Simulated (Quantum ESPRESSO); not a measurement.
# Mg2Ge: band edges, effective masses and transport, part 2 of 4

Aim: where do the bands of Mg2Ge have their extrema, how heavy are electrons and holes, and what Seebeck coefficient follows?

Quantum ESPRESSO 7.5; DFT LDA, scalar-relativistic, plane waves, PseudoDojo norm-conserving pseudopotentials.

So far, gap on the ground-state mesh (eV): step 2 (a first look on a coarse mesh) 0.130.

The database entry behind the starting cell differs from later determinations by our own check (0.1 to 0.3 % short, probably kX units), so it need not match the best structure at ambient conditions.

### 3. Ground state

The self-consistent density of the unstrained cell, on which its band runs build.

File scf.in:

```
&control
   calculation = 'scf'
   prefix = 'x'
   outdir = './tmp'
   pseudo_dir = './pseudo'
   tprnfor = .true.
   tstress = .true.
/
&system
   ibrav = 0
   nat = 3
   ntyp = 2
   ecutwfc = 84.0
   occupations = 'smearing'
   smearing = 'gaussian'
   degauss = 0.002
/
&electrons
   conv_thr = 1.0d-12
   mixing_beta = 0.7
   electron_maxstep = 100
/
ATOMIC_SPECIES
 Mg     24.3050  Mg.upf
 Ge     72.6300  Ge.upf
CELL_PARAMETERS angstrom
     0.000000000    3.189000000    3.189000000
     3.189000000    0.000000000    3.189000000
     3.189000000    3.189000000    0.000000000
ATOMIC_POSITIONS crystal
 Mg     0.250000000   0.250000000   0.250000000
 Mg     0.750000000   0.750000000   0.750000000
 Ge     0.000000000   0.000000000   0.000000000
K_POINTS automatic
 10 10 10 0 0 0
```

Run with:

```sh
$ OMP_NUM_THREADS=1 mpirun -n 4 pw.x -nk 4 -in scf.in > scf.out
```

The log of the run:

```text
[banner, memory and clock lines left out]
Program PWSCF v.7.5

     Message from routine setup:
     using ibrav=0 with symmetry is DISCOURAGED, use correct ibrav instead

     G-vector sticks info

     bravais-lattice index     =            0
     lattice parameter (alat)  =       8.5225  a.u.
     unit-cell volume          =     437.7137 (a.u.)^3
     number of atoms/cell      =            3
     number of atomic types    =            2
     number of electrons       =        34.00
     number of Kohn-Sham states=           21
     kinetic-energy cutoff     =      84.0000  Ry
     charge density cutoff     =     336.0000  Ry
     scf convergence threshold =      1.0E-12
     mixing beta               =       0.7000
     number of iterations used =            8  plain     mixing
     Exchange-correlation= SLA  PW   NOGX NOGC
                           (   1   4   0   0   0   0   0)

     celldm(1)=   8.522527  celldm(2)=   0.000000  celldm(3)=   0.000000
     celldm(4)=   0.000000  celldm(5)=   0.000000  celldm(6)=   0.000000

     crystal axes: (cart. coord. in units of alat)
               a(1) = (   0.000000   0.707107   0.707107 )
               a(2) = (   0.707107   0.000000   0.707107 )
               a(3) = (   0.707107   0.707107   0.000000 )

     reciprocal axes: (cart. coord. in units 2 pi/alat)
               b(1) = ( -0.707107  0.707107  0.707107 )
               b(2) = (  0.707107 -0.707107  0.707107 )
               b(3) = (  0.707107  0.707107 -0.707107 )

     PseudoPot. # 1 for Mg read from file:
     ./pseudo/Mg.upf
     Pseudo is Norm-conserving, Zval = 10.0
     Using radial grid of 1510 points,  4 beta functions with:
                l(1) =   0
                l(2) =   0
                l(3) =   1
                l(4) =   1

     PseudoPot. # 2 for Ge read from file:
     ./pseudo/Ge.upf
     Pseudo is Norm-conserving + core correction, Zval = 14.0
     Using radial grid of 1524 points,  6 beta functions with:
                l(1) =   0
                l(2) =   0
                l(3) =   1
                l(4) =   1
                l(5) =   2
                l(6) =   2

     atomic species   valence    mass     pseudopotential
     Mg               10.00    24.30500     Mg( 1.00)
     Ge               14.00    72.63000     Ge( 1.00)

     48 Sym. Ops., with inversion, found

   Cartesian axes

     site n.     atom                  positions (alat units)
         1        Mg     tau(   1) = (   0.3535534   0.3535534   0.3535534  )
         2        Mg     tau(   2) = (   1.0606602   1.0606602   1.0606602  )
         3        Ge     tau(   3) = (   0.0000000   0.0000000   0.0000000  )

     number of k points=    47  Gaussian smearing, width (Ry)=  0.0020
                       cart. coord. in units 2pi/alat
        k(    1) = (   0.0000000   0.0000000   0.0000000), wk =   0.0020000
        k(    2) = (   0.0707107   0.0707107  -0.0707107), wk =   0.0160000
        k(    3) = (   0.1414214   0.1414214  -0.1414214), wk =   0.0160000
        k(    4) = (   0.2121320   0.2121320  -0.2121320), wk =   0.0160000
        k(    5) = (   0.2828427   0.2828427  -0.2828427), wk =   0.0160000
        k(    6) = (  -0.3535534  -0.3535534   0.3535534), wk =   0.0080000
        k(    7) = (   0.1414214  -0.0000000   0.0000000), wk =   0.0120000
        k(    8) = (   0.2121320   0.0707107  -0.0707107), wk =   0.0480000
        k(    9) = (   0.2828427   0.1414214  -0.1414214), wk =   0.0480000
        k(   10) = (   0.3535534   0.2121320  -0.2121320), wk =   0.0480000
        k(   11) = (  -0.2828427  -0.4242641   0.4242641), wk =   0.0480000
        k(   12) = (  -0.2121320  -0.3535534   0.3535534), wk =   0.0480000
        k(   13) = (  -0.1414214  -0.2828427   0.2828427), wk =   0.0480000
        k(   14) = (  -0.0707107  -0.2121320   0.2121320), wk =   0.0480000
        k(   15) = (   0.0000000  -0.1414214   0.1414214), wk =   0.0240000
        k(   16) = (   0.2828427  -0.0000000   0.0000000), wk =   0.0120000
[...]
k(   40) = (   0.0000000  -0.2828427   0.4242641), wk =   0.0480000
        k(   41) = (  -0.1414214  -0.5656854   0.7071068), wk =   0.0480000
        k(   42) = (  -0.0707107  -0.4949747   0.6363961), wk =   0.0960000
        k(   43) = (  -0.0000000  -0.4242641   0.5656854), wk =   0.0480000
        k(   44) = (  -0.7071068   0.1414214   0.0000000), wk =   0.0240000
        k(   45) = (  -0.1414214  -0.4242641   0.7071068), wk =   0.0480000
        k(   46) = (  -0.0707107  -0.3535534   0.6363961), wk =   0.0480000
        k(   47) = (  -0.7071068   0.2828427   0.0000000), wk =   0.0240000

     Dense  grid:    45671 G-vectors     FFT dimensions: (  50,  50,  50)

     Initial potential from superposition of free atoms

     starting charge      33.9979, renormalised to      34.0000
     Starting wfcs are   19 randomized atomic wfcs +    2 random wfcs

     per-process dynamical memory:    52.9 Mb

     Self-consistent Calculation

     iteration #  1     ecut=    84.00 Ry     beta= 0.70
     Davidson diagonalization with overlap
     ethr =  1.00E-02,  avg # of iterations =  4.4

     Threshold (ethr) on eigenvalues was too large:
     Diagonalizing with lowered threshold

     Davidson diagonalization with overlap
     ethr =  3.82E-04,  avg # of iterations =  1.9

     total energy              =    -415.62100711 Ry
     estimated scf accuracy    <       0.12641184 Ry

     iteration #  2     ecut=    84.00 Ry     beta= 0.70
     Davidson diagonalization with overlap
     ethr =  3.72E-04,  avg # of iterations =  2.5

     total energy              =    -415.64998973 Ry
     estimated scf accuracy    <       0.02361029 Ry

     iteration #  3     ecut=    84.00 Ry     beta= 0.70
     Davidson diagonalization with overlap
     ethr =  6.94E-05,  avg # of iterations =  2.2

     total energy              =    -415.65534243 Ry
     estimated scf accuracy    <       0.00045085 Ry

     iteration #  4     ecut=    84.00 Ry     beta= 0.70
     Davidson diagonalization with overlap
     ethr =  1.33E-06,  avg # of iterations =  4.6

     total energy              =    -415.65539015 Ry
     estimated scf accuracy    <       0.00002504 Ry

     iteration #  5     ecut=    84.00 Ry     beta= 0.70
     Davidson diagonalization with overlap
     ethr =  7.36E-08,  avg # of iterations =  2.0

     total energy              =    -415.65539510 Ry
     estimated scf accuracy    <       0.00000124 Ry

     iteration #  6     ecut=    84.00 Ry     beta= 0.70
     Davidson diagonalization with overlap
     ethr =  3.65E-09,  avg # of iterations =  2.0

[...]
7.0133   7.9110   9.8150   9.8150   9.8150

          k = 0.0707 0.0707-0.0707 (  5706 PWs)   bands (ev):

   -68.4400 -68.4370 -35.8749 -35.8749 -35.8749 -35.8616 -35.8615 -35.8615
   -16.7944 -16.7943 -16.7943 -16.7739 -16.7739  -2.7082   5.9796   6.9066
     6.9066   8.5044  10.0063  10.0063  10.0518

          k = 0.1414 0.1414-0.1414 (  5708 PWs)   bands (ev):

   -68.4397 -68.4372 -35.8740 -35.8739 -35.8739 -35.8627 -35.8625 -35.8625
   -16.7944 -16.7941 -16.7941 -16.7739 -16.7739  -2.4695   4.6198   6.6805
     6.6805   8.4592  10.2835  10.2835  11.1073

          k = 0.2121 0.2121-0.2121 (  5702 PWs)   bands (ev):

   -68.4394 -68.4376 -35.8726 -35.8724 -35.8724 -35.8644 -35.8641 -35.8641
   -16.7944 -16.7937 -16.7937 -16.7738 -16.7738  -2.1146   3.4057   6.4657
     6.4657   8.1819  10.1435  10.1435  12.0811

          k = 0.2828 0.2828-0.2828 (  5675 PWs)   bands (ev):

   -68.4390 -68.4380 -35.8707 -35.8705 -35.8705 -35.8664 -35.8661 -35.8661
   -16.7945 -16.7935 -16.7935 -16.7738 -16.7738  -1.7454   2.5048   6.3242
     6.3242   7.9826   9.8820   9.8820  11.9250

          k =-0.3536-0.3536 0.3536 (  5696 PWs)   bands (ev):

   -68.4385 -68.4385 -35.8688 -35.8685 -35.8683 -35.8683 -35.8682 -35.8682
   -16.7945 -16.7934 -16.7934 -16.7738 -16.7738  -1.5707   2.1505   6.2757
     6.2757   7.9136   9.7773   9.7773  11.8134

          k = 0.1414-0.0000 0.0000 (  5733 PWs)   bands (ev):

   -68.4399 -68.4370 -35.8754 -35.8754 -35.8736 -35.8629 -35.8610 -35.8610
   -16.7945 -16.7942 -16.7942 -16.7740 -16.7739  -2.6804   6.0178   6.6560
     6.6560   8.9633   9.4003  10.3455  10.3455

          k = 0.2121 0.0707-0.0707 (  5731 PWs)   bands (ev):

   -68.4398 -68.4372 -35.8753 -35.8752 -35.8719 -35.8648 -35.8613 -35.8613
   -16.7946 -16.7940 -16.7940 -16.7741 -16.7738  -2.4932   4.9828   6.3636
     6.4404   9.0990   9.5607  10.6337  10.7874

          k = 0.2828 0.1414-0.1414 (  5715 PWs)   bands (ev):

[...]
6.1464   8.8330   9.8917  10.6799  10.7898

          k = 0.3536 0.2121-0.2121 (  5680 PWs)   bands (ev):

[...]
6.0504   8.6062   9.6672  10.4511  11.6948

          k =-0.2828-0.4243 0.4243 (  5683 PWs)   bands (ev):

[...]
6.0855   8.5053   9.5688  10.1668  12.3728

          k =-0.2121-0.3536 0.3536 (  5686 PWs)   bands (ev):

[...]
6.2405   8.5448   9.6790  10.0623  12.4324

          k =-0.1414-0.2828 0.2828 (  5679 PWs)   bands (ev):

[...]
6.4848   8.7059   9.9863  10.1530  11.9735

          k =-0.0707-0.2121 0.2121 (  5704 PWs)   bands (ev):

[...]
6.7584   8.9390  10.2825  10.2851  11.0507

          k = 0.0000-0.1414 0.1414 (  5737 PWs)   bands (ev):

[...]
6.9468   8.9537   9.9265  10.0682  10.7904

          k = 0.2828-0.0000 0.0000 (  5713 PWs)   bands (ev):

[...]
6.0180   8.6663   9.2996  11.3485  11.4671

          k = 0.3536 0.0707-0.0707 (  5704 PWs)   bands (ev):

[...]
k = 0.4243 0.1414-0.1414 (  5670 PWs)   bands (ev):

[...]
k =-0.2121-0.4950 0.4950 (  5684 PWs)   bands (ev):

[...]
k =-0.1414-0.4243 0.4243 (  5688 PWs)   bands (ev):

[...]
k =-0.0707-0.3536 0.3536 (  5694 PWs)   bands (ev):

[...]
k = 0.0000-0.2828 0.2828 (  5687 PWs)   bands (ev):

[...]
k = 0.4243 0.0000-0.0000 (  5682 PWs)   bands (ev):

[...]
k = 0.4950 0.0707-0.0707 (  5684 PWs)   bands (ev):

[...]
k =-0.1414-0.5657 0.5657 (  5685 PWs)   bands (ev):

[...]
k =-0.0707-0.4950 0.4950 (  5697 PWs)   bands (ev):

[...]
k =-0.0000-0.4243 0.4243 (  5702 PWs)   bands (ev):

[...]
k = 0.5657-0.0000 0.0000 (  5662 PWs)   bands (ev):

[...]
k =-0.0707-0.6364 0.6364 (  5678 PWs)   bands (ev):

[...]
k = 0.0000-0.5657 0.5657 (  5686 PWs)   bands (ev):

[...]
k =-0.7071 0.0000 0.0000 (  5706 PWs)   bands (ev):

[...]
k = 0.2828 0.1414 0.0000 (  5699 PWs)   bands (ev):

[...]
k = 0.3536 0.2121-0.0707 (  5688 PWs)   bands (ev):

[...]
k =-0.2828-0.4243 0.5657 (  5679 PWs)   bands (ev):

[...]
k =-0.2121-0.3536 0.4950 (  5678 PWs)   bands (ev):

[...]
k = 0.4243 0.1414-0.0000 (  5682 PWs)   bands (ev):

[...]
k =-0.2121-0.4950 0.6364 (  5687 PWs)   bands (ev):

[...]
k =-0.1414-0.4243 0.5657 (  5699 PWs)   bands (ev):

[...]
k =-0.0707-0.3536 0.4950 (  5681 PWs)   bands (ev):

[...]
k = 0.0000-0.2828 0.4243 (  5690 PWs)   bands (ev):

[...]
5.7906   9.3737  10.0237  10.2712  12.4092

          k =-0.1414-0.5657 0.7071 (  5679 PWs)   bands (ev):

[...]
4.9301   8.0459   8.3912  12.2762  14.0279

          k =-0.0707-0.4950 0.6364 (  5686 PWs)   bands (ev):

[...]
4.8506   8.2194   9.4596  11.8794  13.3176

          k =-0.0000-0.4243 0.5657 (  5690 PWs)   bands (ev):

[...]
5.0602   8.4933  10.8606  11.5818  11.8263

          k =-0.7071 0.1414 0.0000 (  5696 PWs)   bands (ev):

   -68.4389 -68.4380 -35.8787 -35.8772 -35.8753 -35.8614 -35.8596 -35.8585
   -16.7955 -16.7927 -16.7923 -16.7745 -16.7730  -1.1072   2.6006   4.4906
     4.7017   7.8247   8.2629  13.3737  13.8508

          k =-0.1414-0.4243 0.7071 (  5700 PWs)   bands (ev):

   -68.4387 -68.4382 -35.8775 -35.8765 -35.8709 -35.8659 -35.8604 -35.8594
   -16.7946 -16.7936 -16.7926 -16.7742 -16.7733  -1.2467   3.0047   3.8091
     4.8239   9.3975   9.9441  10.3367  12.9920

          k =-0.0707-0.3536 0.6364 (  5684 PWs)   bands (ev):

   -68.4385 -68.4385 -35.8776 -35.8773 -35.8684 -35.8684 -35.8596 -35.8594
   -16.7941 -16.7940 -16.7925 -16.7742 -16.7733  -1.1437   3.0784   3.5046
     4.6305   9.5740  10.0998  11.1386  11.4705

          k =-0.7071 0.2828 0.0000 (  5684 PWs)   bands (ev):

   -68.4386 -68.4383 -35.8783 -35.8776 -35.8710 -35.8657 -35.8593 -35.8588
   -16.7946 -16.7935 -16.7923 -16.7743 -16.7732  -1.0905   3.0148   3.6763
     4.3617   9.2447   9.8299  11.3367  11.7327

     the Fermi energy is     7.0821 ev

!    total energy              =    -415.65539531 Ry
     estimated scf accuracy    <          6.4E-14 Ry
     smearing contrib. (-TS)   =      -0.00000001 Ry
     internal energy E=F+TS    =    -415.65539530 Ry

     The total energy is F=E-TS. E is the sum of the following terms:
     one-electron contribution =    -279.03223760 Ry
     hartree contribution      =     143.08253597 Ry
     xc contribution           =     -73.72349739 Ry
     ewald contribution        =    -205.98219628 Ry

     convergence has been achieved in  10 iterations

     Forces acting on atoms (cartesian axes, Ry/au):

     atom    1 type  1   force =     0.00000000    0.00000000   -0.00000000
     atom    2 type  1   force =    -0.00000000   -0.00000000    0.00000000
     atom    3 type  2   force =     0.00000000    0.00000000   -0.00000000

     Total force =     0.000000     Total SCF correction =     0.000000

     Computing stress (Cartesian axis) and pressure

          total   stress  (Ry/bohr**3)                   (kbar)     P=      -21.59
  -0.00014676  -0.00000000  -0.00000000          -21.59       -0.00       -0.00
  -0.00000000  -0.00014676  -0.00000000           -0.00      -21.59       -0.00
  -0.00000000  -0.00000000  -0.00014676           -0.00       -0.00      -21.59

     XML data file, charge density, pseudopotentials, collected wavefunctions
```

Elapsed: 14 s, on 4 MPI ranks of Intel Xeon 6975P-C (Granite Rapids), shared host; peak memory 0.11 GiB; 56 s of CPU time.

This step gave:

| Quantity | Value |
| --- | --- |
| free energy | -5655.2798 eV |
| energy per atom | -1885.0933 eV |
| pressure | -2.159 GPa |
| gap on the ground-state mesh | 0.1376 eV |

The run ends at a pressure of -2.16 GPa.

[end of part 2 of 4]

[Launcher and loader lines and one remark on files are left out of these logs.]

[Logs are printed without paths, hosts, clocks, repeated set-up lines and the standing remarks that a program may print on its own settings, such as how far it seeks lower states.]

[Hosts, paths, dates, database ids (printed as entryN), source tags and the programs' standing remarks are cut or masked in the printed files.]
